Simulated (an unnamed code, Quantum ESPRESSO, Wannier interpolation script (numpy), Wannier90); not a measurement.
# MnSi in the unnamed code and in Quantum ESPRESSO with Wannier90, part 3 of 3

The same cell of MnSi goes through two programs. Which numbers are robust?

unnamed code, and Quantum ESPRESSO with Wannier90; PBE, plane waves, spinors with spin–orbit coupling; Wannier interpolation.

So far. Step 4 (Interpolation on dense meshes): On the meshes from coarse to fine the spin Hall component z:xy at 300 K reads -98, -86 and -86 (hbar/e) S/cm. The last step changes it by under 1 %. Step 5 (Self-consistent run, Quantum ESPRESSO): The largest moment ends at 1.1 μB, far under the largest typed one.

The database entry behind the starting cell differs from later determinations by our own check (0.1 to 0.3 % short, probably kX units), so it need not match the best structure at ambient conditions.

**9. Interpolation on dense meshes**

Level of this step: Wannier interpolation of PBE plane-wave DFT on spinors with spin-orbit coupling, PseudoDojo norm-conserving fully relativistic potentials; rigid bands, intrinsic parts; majority spin along the axis (Wannier interpolation script (numpy)).

The same sums are made on Wannier90's model.

A script takes Wannier90's subspace and gauge as they are, with no iterations of its own, and reads the exact spin matrices. Pairs of states closer than 0.02 eV are damped in the spin and orbital sums (the key broadening serves the optics alone). Meshes are rounded to multiples of the Wannier mesh, and the results are averaged over the point group, which imposes its zeros and equalities. Vectors are given as (σ_yz, σ_zx, σ_xy). The axis is that of the majority spin, which the programs print as a positive magnetization (up less down electrons); the magnetic moment of electrons points against their spin, so papers that count along it give the other sign.

The input, berry.in:

```
seed = w
model = wannier90
reduce_mesh = true
fermi_energy = 15.84415
temperature = 300
threads = 8
electrons = 44
moments = 0.000 0.002 1.079  -0.000 -0.002 1.079  -0.000 0.002 1.079  0.000 -0.002 1.079  -0.000 0.000 -0.051  0.000 -0.000 -0.051  0.000 0.000 -0.051  -0.000 -0.000 -0.051
meshes = 15 15 15  30 30 30  45 45 45
outer_window = 2.74 55.01
frozen_window = 2.74 17.84
broadening = 0.1
plane = -0.5 -0.0 -0.5  1 0 0  0 0 1
plane_points = 61
node_window = 0.2
node_mesh = 10
```

Command:

```
$ python berry.py berry.in
```

The log of the run:

```text
Wannier interpolation of Berry-phase quantities

 bands 210, functions 104, k-points 27 (3 3 3), neighbours 6
 states in the outer window: 202 to 209; frozen: 54 to 55
 subspace: Omega_I = 68.1728 A^2 [...]; least singular value of the projections 2.27e-01; [...]; share on the trial orbitals 0.9083
 total spread 79.3891 A^2
   n      centre (A)                     spread (A^2)
   1    0.0782    0.0901    0.0951     0.9773
   2    0.0668    0.0758    0.0855     0.9560
   3    0.1980    0.5998    1.4308     0.9759
   4    0.1791    0.5991    1.4419     0.9788
   5    1.4363    0.2066    0.6023     0.9720
   6    1.4514    0.1941    0.6043     0.9732
[...]
sums are averaged over 4 operations of the point group (2 with time reversal)
 Fermi level of the model for 44 electrons at 300 K: 15.8089 eV (-35 meV from the typed one)
 model ready after 38 s

 anomalous Hall conductivity at the Fermi level (S/cm)
   mesh            T = 0: yz          zx          xy    |  T: yz          zx          xy       seconds   points summed
   15   15   15          0.0         0.0      -474.0  |         0.0         0.0      -176.0      19.7      3375
   30   30   30          0.0         0.0      -187.1  |         0.0         0.0      -196.7      54.4      9720
   45   45   45          0.0         0.0      -163.8  |         0.0         0.0      -169.4     148.7     25920
 mesh 15 15 15: spin Hall z:xy x:yz y:zx     -85.9       9.8       1.1; orbital    2265.2    2333.9    2326.3; Nernst   0.000   0.000  -0.562
 mesh 30 30 30: spin Hall z:xy x:yz y:zx     -86.7       7.5      -0.7; orbital    2307.6    2315.5    2308.4; Nernst   0.000   0.000  -1.022
 mesh 45 45 45: spin Hall z:xy x:yz y:zx     -86.0       7.3      -0.7; orbital    2303.9    2318.0    2306.7; Nernst   0.000   0.000  -0.443
 largest part removed by the averaging on the shifted mesh 15 15 15 (noise of model and mesh): ahc 37, shc 12, ohc 81

 at the Fermi level, T = 300 K: states below 44.000, density of states 3.947 /eV a cell
 anomalous Nernst conductivity yz zx xy (A/(m K)):     0.000     0.000    -0.443
 plasma energies xx yy zz (eV):    2.244    2.253    2.234
 spin moment of the model (muB):    0.000    0.000    4.009
 orbital moment about the atoms (muB):   0.0000   0.0000   0.1247
 spin Hall conductivity ((hbar/e) S/cm); rows current, columns field
   x         0.0        0.0        0.0
             0.0        0.0        7.3
             0.0       23.1        0.0
   y         0.0        0.0       21.8
             0.0        0.0        0.0
            -0.7        0.0        0.0
   z         0.0      -86.0        0.0
            86.1        0.0        0.0
             0.0        0.0        0.0
 orbital (atom-centred) Hall conductivity ((hbar/e) S/cm); rows current, columns field
   x         0.0        0.0        0.0
             0.0        0.0     2318.0
             0.0    -2367.9        0.0
   y         0.0        0.0    -2367.9
             0.0        0.0        0.0
          2306.7        0.0        0.0
   z         0.0     2303.9        0.0
         -2378.6        0.0        0.0
             0.0        0.0        0.0
 Berry curvature dipole D_ab:   0.1990   0.0000   0.0000   0.0000  -0.0306   0.0000   0.0000   0.0000  -0.0518

[...]
curvature map on 61 x 61 points: largest |Omega| x y z (A^2)       83.9        5.4       83.7

 touching points of neighbouring bands within 0.2 eV: 40 found (85 s; the search isn't exhaustive)
    k (fractional)              lower band  E-EF (eV)  Chern number
  -0.4868   0.4244  -0.4907       43       0.103 line or unresolved
  -0.2559   0.3602   0.2269       45       0.155 line or unresolved
  -0.4996  -0.4350   0.3232       45       0.067 line or unresolved
   0.2749   0.2854  -0.2904       45       0.144 line or unresolved
  -0.4930  -0.4662  -0.2708       45      -0.028 line or unresolved
   0.2517  -0.3624   0.2292       45       0.162 line or unresolved
   0.3031   0.2590  -0.2844       45       0.140 line or unresolved
   0.4358  -0.4978   0.4695       43       0.117 line or unresolved
  -0.2804  -0.0016   0.4200       46       0.193 line or unresolved
  -0.4712  -0.4979   0.3885       43       0.072 line or unresolved
  -0.2794  -0.2842  -0.2883       45       0.149 line or unresolved
   0.1548   0.2431   0.1828       44       0.145 line or unresolved
  -0.4971  -0.2773   0.0227       45       0.145 line or unresolved
  -0.1896   0.4988   0.4296       45      -0.115 line or unresolved
  -0.3009   0.2553  -0.2885       45       0.145 line or unresolved
  -0.3674  -0.3721   0.2377       44      -0.059 line or unresolved
  -0.3243  -0.4981   0.2753       45       0.116 line or unresolved
   0.0920   0.3477   0.4892       45      -0.024 line or unresolved
   0.3016  -0.1925  -0.3016       45       0.138 line or unresolved
   0.2281  -0.4954   0.3362       45       0.081 line or unresolved
   0.4986   0.3641  -0.0300       45      -0.077 line or unresolved
   0.3292  -0.0005  -0.2843       45       0.129 line or unresolved
  -0.1669  -0.2414   0.1701       44       0.145 line or unresolved
   0.3012  -0.2536  -0.2876       45       0.145 line or unresolved
  -0.4973  -0.0054   0.1091       45       0.140 line or unresolved
  -0.2542  -0.3552   0.2306       45       0.156 line or unresolved
  -0.3585   0.2430  -0.3555       44      -0.040       -1
   0.3692   0.3784  -0.2209       44      -0.067       -1
   0.2375   0.0026  -0.2699       44       0.097 line or unresolved
  -0.2993  -0.1471  -0.3143       45       0.130 line or unresolved
  -0.3613  -0.2387  -0.3590       44      -0.044       -1
  -0.4642  -0.4696  -0.3777       44       0.088       +1
   0.4388   0.4612   0.3639       44       0.074       +1
   0.3736   0.2436   0.3620       44      -0.050       -1
   0.2468  -0.3523  -0.3628       44      -0.033       -1
  -0.3665  -0.4983   0.3737       43      -0.028 line or unresolved
  -0.0525   0.1090   0.4977       45       0.142 line or unresolved
  -0.3600   0.3716  -0.2342       44      -0.051       -1
   0.3250   0.3238   0.3216       44       0.024       +1
  -0.2393  -0.0013  -0.1268       44       0.185 line or unresolved

 done after 414 s
```

It took 6.9 min on 8 threads of Arm Neoverse V1, shared host; peak memory 1.5 GiB.

Counting electrons on the dense mesh moves the Fermi energy by -35 meV from the typed one; the mesh and smearing of the self-consistent run and the miss of the model all enter. All sums of the script use the moved value.

The model follows the run's bands within 1.5 eV of the Fermi energy to 18 meV r.m.s. and 90 meV at worst, inside the 50 and 400 meV that were set as limits.

On the meshes from coarse to fine the Hall conductivity along the spin axis at 300 K reads -176, -197 and -169 S/cm. The last step changes it by about 16 %, so the sum is not converged.

On the meshes from coarse to fine the spin Hall component z:xy at 300 K reads -86, -87 and -86 (hbar/e) S/cm. The last step changes it by under 1 %, so at the Fermi energy the sum has settled for this model.

**10. The two chains compared**

Potentials: norm-conserving in the unnamed code, norm-conserving in Quantum ESPRESSO (the same PseudoDojo files). Cutoffs 910 and 979.6 eV, self-consistent meshes 4×4×4 and 4×4×4, smearing 0.05 and 0.05 eV.

```
                                              quantity  unnamed  Quantum ESPRESSO
          Hall conductivity along the spin axis (S/cm)     -179              -169
                spin Hall conductivity ((hbar/e) S/cm)      -86               -86
miss along the path near the Fermi energy, r.m.s. (eV)  0.01814             0.018
```

The runs together. The anomalous Hall conductivity by shift of the Fermi energy, zero at the neutral filling:

```
shift of the Fermi energy (eV)  unnamed (S/cm)  Quantum ESPRESSO (S/cm)
                         -1.50           -196                    -17.3
                         -1.35            234                      238
                         -1.20            287                      263
                         -1.05           55.4                       22
                         -0.95           -191                     -214
                         -0.80           -144                    -88.8
                         -0.65           -106                     -119
                         -0.50           -419                     -415
                         -0.35           -248                     -205
                         -0.20           -207                     -221
                         -0.05           -196                     -212
                          0.00           -179                     -169
                          0.05           -175                     -157
                          0.20           -5.1                     12.7
                          0.35           40.3                     48.1
                          0.50           38.6                     30.7
                          0.65          -30.4                     12.2
                          0.80             20                       33
                          0.95           10.4                     55.7
                          1.05           12.2                     16.1
                          1.20           -103                    -33.6
                          1.35           -130                     -102
                          1.50            -25                    -24.3
```

**11. Summary of results**

| Quantity | Value |
| --- | --- |
| Hall conductivity along the spin axis, the unnamed code | -179 S/cm |
| Hall conductivity along the spin axis, Quantum ESPRESSO | -169 S/cm |
| spin Hall conductivity, the unnamed code | -86 (hbar/e) S/cm |
| spin Hall conductivity, Quantum ESPRESSO | -86 (hbar/e) S/cm |

In words: The Hall conductivities, -179 and -169, differ by 5.6 % of the larger, which lies inside the last mesh step of the sums (27), so no difference between the programs is shown. The spin Hall conductivities, -86 and -86, differ by 0 % of the larger. A shift of the Fermi energy by ±0.1 eV moves the largest component of the unnamed-code model between -205 and -161 S/cm. Leaving out the off-diagonal position elements (the tight-binding limit) moves the Hall vector by 0.23 %. In doubt for Quantum ESPRESSO: the Hall value (not converged in the mesh). Over the scan the two curves (xy) lie furthest apart at a shift of -1.45 eV (-523 against -270), which is 48 % of the larger curve's peak. Both models are summed by one script on like meshes, so this tests the states and the Wannier functions, not the sum. The spin operators differ too: projected for the unnamed code, exact for Quantum ESPRESSO. postw90, at 0 K, on coarse meshes and at the typed Fermi energy (+35 meV from the one used above), gives a Hall vector of (-1, -1, -81) S/cm on 12×12×12 and a spin Hall component z:xy of -70.4 on 12×12×12; sums at 0 K on such meshes scatter, so these are rough checks. From the self-consistent run with spin–orbit coupling to the sums, without any relaxation, topology or separate path step, the chains took 217 core-minutes on shared hosts (the first). The self-consistent runs give net moments of 4.15 and 4.18 μB a cell. In the results only the spin Hall component with the spin along the moments is given; where spin–orbit splittings are small, it also hangs on the damping of close pairs (0.02 eV here). Only the intrinsic part is computed; wherever there are carriers, scattering adds side-jump and skew parts of either sign. The moments ended far under the typed ones, so the state and its Hall response may hang strongly on the settings.

[Logs and program files are shortened in this print: banners, set-up blocks, solver, clock and traceback lines can be left out without a mark of their own.]

[Logs are printed without paths, hosts, clocks, repeated set-up lines and the standing remarks that a program may print on its own settings, such as how far it seeks lower states.]

[Hosts, paths, dates, database ids (printed as entryN), source tags and the programs' standing remarks are cut or masked in the printed files.]

[Where a cell is said to come from a database of computed structures, the database is the Materials Project.]

[Lattice constants of own cells that a recipe calls measured were typed without a cited source.]

[This study's Quantum ESPRESSO runs used version 7.5.]
